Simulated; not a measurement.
## Optical response of a layer of MgCl2 (model structure)

A sheet has no bulk dielectric constant, so the results for MgCl2 (model structure) are given per area. The cell was made here by substitution or stacking, whether or not such a phase is known.

Method: DFT, PBE, plane-wave PAW, default files, scalar-relativistic, independent-particle optical response without local fields.

**1. The structure**

The cell holds 3 atoms: 2 Cl and 1 Mg. Its edges and angles: a = 3.828 Å, b = 3.828 Å, c = 29.503 Å, α = 90.0°, β = 90.0°, γ = 60.2°. All Cd replaced by Mg in a single layer of CdCl2. Vacuum lies along c. The height across the vacuum is the one that the program set for its solve, not the one typed.

**2. Relaxation**

The structure was built or cut out here, so it is relaxed before any spectrum is computed.

This step: DFT, PBE, plane-wave PAW, default files, scalar-relativistic, relaxation.

Contents of input.yaml:

```yaml
crystal:
  lattice:
    - [3.82796419, 0.0, 0.0]
    - [1.9011766, 3.32215699, 0.0]
    - [0.0, 0.0, 18.87396684]
  atoms:
    - { symbol: Cl, position: [0.0, 0.0, 0.57554503] }
    - { symbol: Cl, position: [0.33434183, 0.33098603, 0.42445497] }
    - { symbol: Mg, position: [0.66717091, 0.66549302, 0.5] }
  periodic: [true, true, false]
kpoints:
  mp_grid: { grid: [7, 7, 1] }
scf:
  occupations: { method: fermi_dirac, width: 0.05 }
hamiltonian:
  xc: pbe
  pseudopotentials: { kind: paw }
output:
  forces: true
  stress: true
relax:
  f_tol: 0.02
  max_steps: 50
  cell: {}
```

Started as:

```
$ dft run input.yaml --threads 4 --pin off --max-ram 8192MiB --backend cpu --events-out ev --progress --plain --runs-dir out
```

Numbers of over 12 decimals in the logs are rounded to 6 here.

Log:

```text
Warning: crystal.periodic: the lattice vector that does not repeat stood 0.000° off the slab's normal, 18.874 Å along it as the deck builds it. The run solves the slab on a vector along the normal, 29.503 Å long, with every atom where it was (on the deck's vector they left 16.02 Å outside them, and the widest stretch free of ions among them is 1.43 Å). A fractional position that the run reports is one of the run's ce [...]
crystal.periodic: the lattice vector that does not repeat stood 0.000° off the slab's normal, 18.874 Å along it as the deck builds it. The run solves the slab on a vector along the normal, 29.503 Å long, with every atom where it was (on the deck's vector they left 16.02 Å outside them, and the widest stretch free of ions among them is 1.43 Å). A fractional position that the run reports is one of the run's cell, which [...]
Engine: dft, x86_64-unknown-linux-gnu
Pseudopotentials: kind: paw
Pseudopotential: Cl, paw, valence charge 7, recommended cutoff 420 eV (normal), Cl.paw
Pseudopotential: Mg, paw, valence charge 10, recommended cutoff 420 eV (normal), Mg.paw
Functional definition: PBE
  parameter kappa = 0.804
  parameter beta = 0.066725
  exchange = pbe_x(kappa = kappa, mu = beta*pi^2/3)
  correlation = pbe_c(beta = beta)
Crystal: 3 atoms, lattice volume = 375.197 Å³
Basis set: ecut = 420 eV, 7319 PW (Γ), exchange–correlation on 54×54×400 points (8 copies of the dense FFT grid, shifted against one another)
Bands: 16, of which v1, the nominal top of the filled ones, is band 12 counted from 1 (11 counted from 0)
Symmetry: 2 space group operations
Space group: P-1 (ITA 2), of the structure as read, at distance tolerance 7.2e-5 Å
k-points: 25 of 49
Non-local potential: Cl, projectors of the file, l = 0: 2, l = 1: 2, l = 2: 2
Non-local potential: Mg, projectors of the file, l = 0: 3, l = 1: 2, l = 2: 1
PAW form: soft (Blöchl's): semilocal exchange-correlation on the pseudo side does not see the compensation charge
PAW one-centre angular grid: Cl, 110 points (default); XC on 64 Gauss nodes
PAW one-centre angular grid: Mg, 110 points (default); XC on 64 Gauss nodes
Initial density: superposition of atomic densities (neutral atoms: chi_scale 0, normalization atom), corrected by the library's trained network
Initial wavefunctions: pseudopotential atomic-orbital guess
Functional: x = pbe(κ = 0.804, μ = 0.219515), c = pbe(β = 0.066725)
SCF iter   1: F=—  HF=-4088.277249 eV  |F-HF|=—  |Δ(HF+E_count)|=         —  Δρ=3.26e-4  dr2=1.12e-3  ethr=1.77e-3  ⟨swp⟩=12.1  Hψ=3513  notcnv=0
preconditioner: auto → none  [insulator: Δε(μ)=5.369 eV  Ē_g=12.092 eV  σ=0.050 eV  W_gap=1.00  n_scr=16 (ndim 8)  ℏωp=7.7 eV  f_vac=0.780  D(μ)=0.00/eV (n_scr^D=0)  ε∞_Penn≈1.4]
SCF iter   2: F=—  HF=-4088.279043 eV  |F-HF|=—  |Δ(HF+E_count)|=   1.79e-3  Δρ=3.52e-4  dr2=1.38e-3  ethr=4.65e-6  ⟨swp⟩=4.0  Hψ=1256  notcnv=0
SCF iter   3: F=—  HF=-4088.278715 eV  |F-HF|=—  |Δ(HF+E_count)|=   3.28e-4  Δρ=1.30e-4  dr2=1.35e-4  ethr=4.65e-6  ⟨swp⟩=2.0  Hψ=529  notcnv=0
SCF iter   4: F=—  HF=-4088.278784 eV  |F-HF|=—  |Δ(HF+E_count)|=   6.86e-5  Δρ=4.89e-5  dr2=3.18e-5  ethr=5.64e-7  ⟨swp⟩=3.0  Hψ=784  notcnv=0
SCF iter   5: F=—  HF=-4088.278771 eV  |F-HF|=—  |Δ(HF+E_count)|=   1.27e-5  Δρ=1.95e-5  dr2=6.16e-6  ethr=1.33e-7  ⟨swp⟩=2.4  Hψ=554  notcnv=0
SCF iter   6: F=—  HF=-4088.278770 eV  |F-HF|=—  |Δ(HF+E_count)|=   1.03e-6  Δρ=8.32e-6  dr2=9.04e-7  ethr=2.57e-8  ⟨swp⟩=2.1  Hψ=522  notcnv=0
SCF iter   7: F=-4088.278770 eV  HF=-4088.278770 eV  |F-HF|=6.78e-8  |Δ(HF+E_count)|=   2.43e-7  Δρ=2.45e-6  dr2=8.45e-8  ethr=4.17e-10  ⟨swp⟩=4.9  Hψ=1901  notcnv=0
SCF 1 converged in 7 iterations: F = -4088.278770 eV  dr2 = 8.45e-8
  greatest PAW one-centre occupation: 1.000 electrons in one spin orbital (limit 2), on the Mg atom at site 2 (counted from 0), in its partial waves of l = 0
relax step   1: F+E_penalty+E_count = -4088.27876961 eV  Δ(F+E_penalty+E_count) = +0.000e0 eV  max|allowed force component| = 6.038e-1 eV/Å  Δτ_max = 0.0000 Å  P = -2.677 N/m  Ω = 375.197 Å³  fix = [c, alpha, beta]  reactions: c +0.000 N/m; alpha +0.000, beta +0.000 N/m/rad  (7 SCF iters, dr2 threshold 1.00e-7 eV, accepted)
Crystal: 3 atoms, lattice volume = 367.677 Å³
Basis set: ecut = 420 eV, 7219 PW (Γ), exchange–correlation on 54×54×400 points (8 copies of the dense FFT grid, shifted against one another)
Initial density: handed on by an earlier stage of this run
Initial wavefunctions: those handed on with the density
iter 1 solved again at ethr=2.91e-4 eV; its pass at ethr=3.10e-3 eV (dr2=6.98e-2 eV) is discarded
SCF iter   1: F=—  HF=-4088.378273 eV  |F-HF|=—  |Δ(HF+E_count)|=         —  Δρ=2.95e-3  dr2=7.17e-2  ethr=2.91e-4  ⟨swp⟩=2.1  Hψ=3604  notcnv=0
preconditioner: auto → none  [insulator: Δε(μ)=5.644 eV  Ē_g=12.553 eV  σ=0.050 eV  W_gap=1.00  n_scr=16 (ndim 8)  ℏωp=7.7 eV  f_vac=0.790  D(μ)=0.00/eV (n_scr^D=0)  ε∞_Penn≈1.4]
SCF iter   2: F=—  HF=-4088.358255 eV  |F-HF|=—  |Δ(HF+E_count)|=   2.00e-2  Δρ=1.49e-3  dr2=8.97e-3  ethr=2.91e-4  ⟨swp⟩=3.3  Hψ=797  notcnv=0
SCF iter   3: F=—  HF=-4088.355799 eV  |F-HF|=—  |Δ(HF+E_count)|=   2.46e-3  Δρ=6.42e-4  dr2=8.10e-4  ethr=3.74e-5  ⟨swp⟩=2.3  Hψ=614  notcnv=0
SCF iter   4: F=—  HF=-4088.355706 eV  |F-HF|=—  |Δ(HF+E_count)|=   9.24e-5  Δρ=1.21e-4  dr2=2.33e-5  ethr=3.37e-6  ⟨swp⟩=2.0  Hψ=631  notcnv=0
SCF iter   5: F=—  HF=-4088.355708 eV  |F-HF|=—  |Δ(HF+E_count)|=   2.10e-6  Δρ=2.11e-5  dr2=1.76e-6  ethr=9.72e-8  ⟨swp⟩=3.0  Hψ=754  notcnv=0
SCF iter   6: F=-4088.355708 eV  HF=-4088.355708 eV  |F-HF|=2.45e-8  |Δ(HF+E_count)|=   2.36e-7  Δρ=6.44e-6  dr2=9.50e-8  ethr=1.25e-9  ⟨swp⟩=6.8  Hψ=1772  notcnv=0
SCF 2 converged in 6 iterations: F = -4088.355708 eV  dr2 = 9.50e-8
relax step   2: F+E_penalty+E_count = -4088.35570812 eV  Δ(F+E_penalty+E_count) = -7.694e-2 eV  max|allowed force component| = 3.244e-1 eV/Å  Δτ_max = 0.1487 Å  P = -0.737 N/m  Ω = 367.677 Å³  energy of the carried Pulay correction = +2.130e-5 eV  fix = [c, alpha, beta]  reactions: c +0.000 N/m; alpha -0.000, beta -0.000 N/m/rad  (6 SCF iters, dr2 threshold 3.00e-7 eV, accepted)
Crystal: 3 atoms, lattice volume = 360.044 Å³
Basis set: ecut = 420 eV, 7079 PW (Γ), exchange–correlation on 54×54×400 points (8 copies of the dense FFT grid, shifted against one another)
iter 1 solved again at ethr=2.93e-5 eV; its pass at ethr=3.10e-3 eV (dr2=7.04e-3 eV) is discarded
SCF iter   1: F=—  HF=-4088.392918 eV  |F-HF|=—  |Δ(HF+E_count)|=         —  Δρ=1.18e-3  dr2=7.10e-3  ethr=2.93e-5  ⟨swp⟩=2.1  Hψ=3526  notcnv=0
preconditioner: auto → none  [insulator: Δε(μ)=5.780 eV  Ē_g=12.489 eV  σ=0.050 eV  W_gap=1.00  n_scr=16 (ndim 8)  ℏωp=7.8 eV  f_vac=0.785  D(μ)=0.00/eV (n_scr^D=0)  ε∞_Penn≈1.4]
SCF iter   2: F=—  HF=-4088.391159 eV  |F-HF|=—  |Δ(HF+E_count)|=   1.76e-3  Δρ=5.97e-4  dr2=1.08e-3  ethr=2.93e-5  ⟨swp⟩=2.0  Hψ=633  notcnv=0
SCF iter   3: F=—  HF=-4088.390928 eV  |F-HF|=—  |Δ(HF+E_count)|=   2.31e-4  Δρ=2.53e-4  dr2=1.74e-4  ethr=4.51e-6  ⟨swp⟩=2.7  Hψ=660  notcnv=0
SCF iter   4: F=—  HF=-4088.390916 eV  |F-HF|=—  |Δ(HF+E_count)|=   1.14e-5  Δρ=9.72e-5  dr2=2.38e-5  ethr=7.26e-7  ⟨swp⟩=2.5  Hψ=616  notcnv=0
SCF iter   5: F=—  HF=-4088.390916 eV  |F-HF|=—  |Δ(HF+E_count)|=   4.72e-7  Δρ=2.12e-5  dr2=1.13e-6  ethr=9.91e-8  ⟨swp⟩=2.9  Hψ=679  notcnv=0
SCF iter   6: F=-4088.390916 eV  HF=-4088.390916 eV  |F-HF|=1.00e-9  |Δ(HF+E_count)|=   1.09e-7  Δρ=2.12e-6  dr2=1.63e-8  ethr=1.25e-9  ⟨swp⟩=6.3  Hψ=1738  notcnv=0
SCF 3 converged in 6 iterations: F = -4088.390916 eV  dr2 = 1.63e-8
relax step   3: F+E_penalty+E_count = -4088.39091611 eV  Δ(F+E_penalty+E_count) = -3.521e-2 eV  max|allowed force component| = 2.236e-2 eV/Å  Δτ_max = 0.0628 Å  P = -0.908 N/m  Ω = 360.044 Å³  energy of the carried Pulay correction = +4.337e-5 eV  fix = [c, alpha, beta]  reactions: c -0.000 N/m; alpha -0.000, beta +0.000 N/m/rad  (6 SCF iters, dr2 threshold 3.00e-7 eV, accepted)
[...]
relax step   4: F+E_penalty+E_count = -4088.40564215 eV  Δ(F+E_penalty+E_count) = -1.473e-2 eV  max|allowed force component| = 1.649e-2 eV/Å  Δτ_max = 0.0278 Å  P = -0.297 N/m  Ω = 348.831 Å³  energy of the carried Pulay correction = +7.663e-5 eV  fix = [c, alpha, beta]  reactions: c -0.000 N/m; alpha -0.000, beta +0.000 N/m/rad  (5 SCF iters, dr2 threshold 3.00e-7 eV, accepted)
[...]
relax step   5: F+E_penalty+E_count = -4088.40680550 eV  Δ(F+E_penalty+E_count) = -1.163e-3 eV  max|allowed force component| = 1.309e-3 eV/Å  Δτ_max = 0.0044 Å  P = -0.034 N/m  Ω = 345.348 Å³  energy of the carried Pulay correction = +8.718e-5 eV  fix = [c, alpha, beta]  reactions: c +0.000 N/m; alpha -0.000, beta +0.000 N/m/rad  (5 SCF iters, dr2 threshold 1.43e-7 eV, accepted)
Basis set: ecut = 420 eV, 6759 PW (Γ), exchange–correlation on 50×50×400 points (8 copies of the dense FFT grid, shifted against one another)
Initial wavefunctions: pseudopotential atomic-orbital guess (no wavefunctions were taken with the density)
iter 1 solved again at ethr=3.34e-6 eV; its pass at ethr=3.10e-3 eV (dr2=8.01e-4 eV) is discarded
SCF iter   1: F=—  HF=-4088.406718 eV  |F-HF|=—  |Δ(HF+E_count)|=         —  Δρ=9.35e-6  dr2=4.23e-8  ethr=3.34e-6  ⟨swp⟩=4.0  Hψ=4997  notcnv=0
eigensolver tolerance schedule: the retry pair's looser diagonalisation over-reported the residual by 18964.77 of it (diagonalisation noise at an unbounded share of the residual, at the tolerance the schedule requests for it); recorded, not acted on — ethr = c·dr2/N_el stays at c = 1.0e-1
preconditioner: auto → none  [insulator: Δε(μ)=5.974 eV  Ē_g=12.599 eV  σ=0.050 eV  W_gap=1.00  n_scr=16 (ndim 8)  ℏωp=8.0 eV  f_vac=0.783  D(μ)=0.00/eV (n_scr^D=0)  ε∞_Penn≈1.4]
SCF iter   2: F=—  HF=-4088.406716 eV  |F-HF|=—  |Δ(HF+E_count)|=   1.25e-6  Δρ=5.01e-6  dr2=1.20e-8  ethr=1.76e-10  ⟨swp⟩=5.3  Hψ=1375  notcnv=0
SCF iter   3: F=—  HF=-4088.406716 eV  |F-HF|=—  |Δ(HF+E_count)|=   5.38e-8  Δρ=1.38e-6  dr2=1.19e-8  ethr=4.99e-11  ⟨swp⟩=2.3  Hψ=708  notcnv=0
SCF iter   4: F=—  HF=-4088.406716 eV  |F-HF|=—  |Δ(HF+E_count)|=   3.79e-9  Δρ=4.54e-7  dr2=2.39e-10  ethr=4.97e-11  ⟨swp⟩=2.9  Hψ=658  notcnv=0
SCF iter   5: F=—  HF=-4088.406716 eV  |F-HF|=—  |Δ(HF+E_count)|=  1.13e-10  Δρ=2.22e-7  dr2=6.68e-11  ethr=1.00e-12  ⟨swp⟩=2.6  Hψ=713  notcnv=0
SCF iter   6: F=-4088.406716 eV  HF=-4088.406716 eV  |F-HF|=7.09e-11  |Δ(HF+E_count)|=  1.36e-10  Δρ=3.81e-8  dr2=2.13e-12  ethr=1.00e-12  ⟨swp⟩=7.0  Hψ=2429  notcnv=0
SCF 6 converged in 6 iterations: F = -4088.406716 eV  dr2 = 2.13e-12
relax step   6: F+E_penalty+E_count = -4088.40671649 eV  Δ(F+E_penalty+E_count) = +8.901e-5 eV  max|allowed force component| = 1.244e-3 eV/Å  Δτ_max = 0.0000 Å  P = -0.034 N/m  Ω = 345.348 Å³  fix = [c, alpha, beta]  reactions: c -0.000 N/m; alpha -0.000, beta +0.000 N/m/rad  stress off target by 3.69e-2 N/m on what of the cell is left free  SCF on the basis re-selected at this cell (its energy is not comparable with the rows above)  (6 SCF iters)
basis re-selected at this cell: Δ(F+E_penalty+E_count) = +8.901e-5 eV, ΔP = +0.000 N/m vs the last step (what re-selecting the basis moved, of the pressure what is left beyond the Pulay correction that the steps carried, after the strain that the cell walked since its last selection, with what the two solves' SCF thresholds leave and, on support functions, any second-order correction that the steps lacked; it is no measure of the basis error at this ecutwfc). The dense FFT grid was sized anew with the basis: this SCF ran on 25×25×200 points, the steps before it on 27×27×200, so part of this shift can come from that change (see relax.cell in the input reference). [rest of the remark cut]
SCF converged after 6 iterations
Free energy (F): -4088.406716 eV
Harris-Foulkes:  -4088.406716 eV  (|F-HF|=7.09e-11)
Internal energy: -4088.406716 eV  (E = F + TS)
E sigma→0 (E₀):  -4088.406716 eV
Fermi energy:    -5.256870 eV
--- Per-component energies (eV) ---
  E_band       = -651.276327
  E_kinetic    = 399.484512
  E_local      = -28995.037275  (includes V_loc(G=0)·N_el)
  E_nonlocal   = 152.030369
  E_hartree    = 14048.729324
  E_xc         = -244.077988
  E_vxc        = -282.535047  (∫ρ·V_xc dr)
  E_paw        = -1611.467474  (= ΣΔE_a)
  E_vpaw       = -22.677754  (= ΣTr[D̂ρ^β])
  E_aug_tail   = 0.000179  (compensation charges beyond the density's cutoff)
  E_ewald      = 12161.931637
  E_smearing   = -0.000000  (= −TS)
  E_closure    = 0.000000  (closes the sum)
  Σ components = -4088.406716   (vs F -4088.406716, Δ=0.00e0)
--- Forces (eV/Å), atoms counted from 1 ---
  atom   1  Cl     0.00055965     0.00032881    -0.00124366
  atom   2  Cl    -0.00055965    -0.00032881     0.00124366
  atom   3  Mg     0.00000000     0.00000000     0.00000000
  max |Σ_I F_I| component: 0.00e0 eV/Å
--- 2D stress c σ (N/m, compression-positive) ---
       -0.032858       0.002922       0.000000
        0.002922      -0.034733       0.000000
        0.000000       0.000000      -0.000000
  P = ½ c Tr σ = -0.0338 N/m
--- Relaxed structure (5 steps of the walk, 5 accepted, 1 SCFs on fresh bases) ---
  F+E_penalty+E_count = -4088.40671649 eV   max|allowed force component| = 1.244e-3 eV/Å   (the final SCF, on the basis selected at the relaxed cell)
  cell:  # Å, volume = 345.3481 Å³
    - [3.676320, 0.00672915, 0]
    - [1.831702, 3.187349, 0]
    - [0, 0, 29.503338]
  atoms:
    - { symbol: Cl, position: [0.000471015, -0.00120909, 0.366373] }
    - { symbol: Cl, position: [0.333871, 0.332195, 0.273350] }
    - { symbol: Mg, position: [0.667171, 0.665493, 0.319862] }
```

Run time: 6.8 s. Hardware: 4 threads of AMD EPYC 9R14 (Zen 4), shared host; peak memory 0.7 GiB.

With the open boundary the program solves in a cell lengthened to 29.5 Å along the normal; volumes below are of that cell.

Relaxation path:

```csv
step,energy less that of the first step (eV),largest force component (eV/Å),volume (Å³)
1,0.0000,0.6038,375.20
2,-0.0769,0.3244,367.68
3,-0.1121,0.0224,360.04
4,-0.1269,0.0165,348.83
5,-0.1280,0.0013,345.35
6*,-0.1279,0.0012,345.35
```

Relaxation steps marked * repeat the geometry before them on a plane-wave basis chosen anew for their cell, so energy and pressure can jump there.

The run keeps the 2 symmetry operations that it works with, so distortions that break them were not tested.

```csv
cell as run,before,after,change
a (Å),3.828,3.676,-4.0 %
b (Å),3.828,3.676,-4.0 %
γ (°),60.22,60.01,-0.3 %
```

The atoms that moved most (Å, along periodic axes as changes of fractional coordinates times the final cell, across vacuum about the mean position):

| atom | dx | dy | dz | length |
| --- | --- | --- | --- | --- |
| Cl2 | 0.000 | 0.004 | 0.054 | 0.054 |
| Cl1 | 0.000 | -0.004 | -0.054 | 0.054 |

The relaxed structure:

```xyz
3
Lattice="3.6763 0.0067 0.0000 1.8317 3.1873 0.0000 0.0000 0.0000 29.5033" Properties=species:S:1:pos:R:3
Cl   -0.0005   -0.0039   10.8092
Cl    1.8359    1.0611    8.0647
Mg    3.6717    2.1256    9.4370
```

The relaxation ends with a largest force component of 0.0012 eV/Å.

[end of part 1 of 2]

[Logs are printed without paths, hosts, clocks, repeated set-up lines and the standing remarks that a program may print on its own settings, such as how far it seeks lower states.]

[Hosts, paths, dates, database ids (printed as entryN), source tags and the programs' standing remarks are cut or masked in the printed files.]
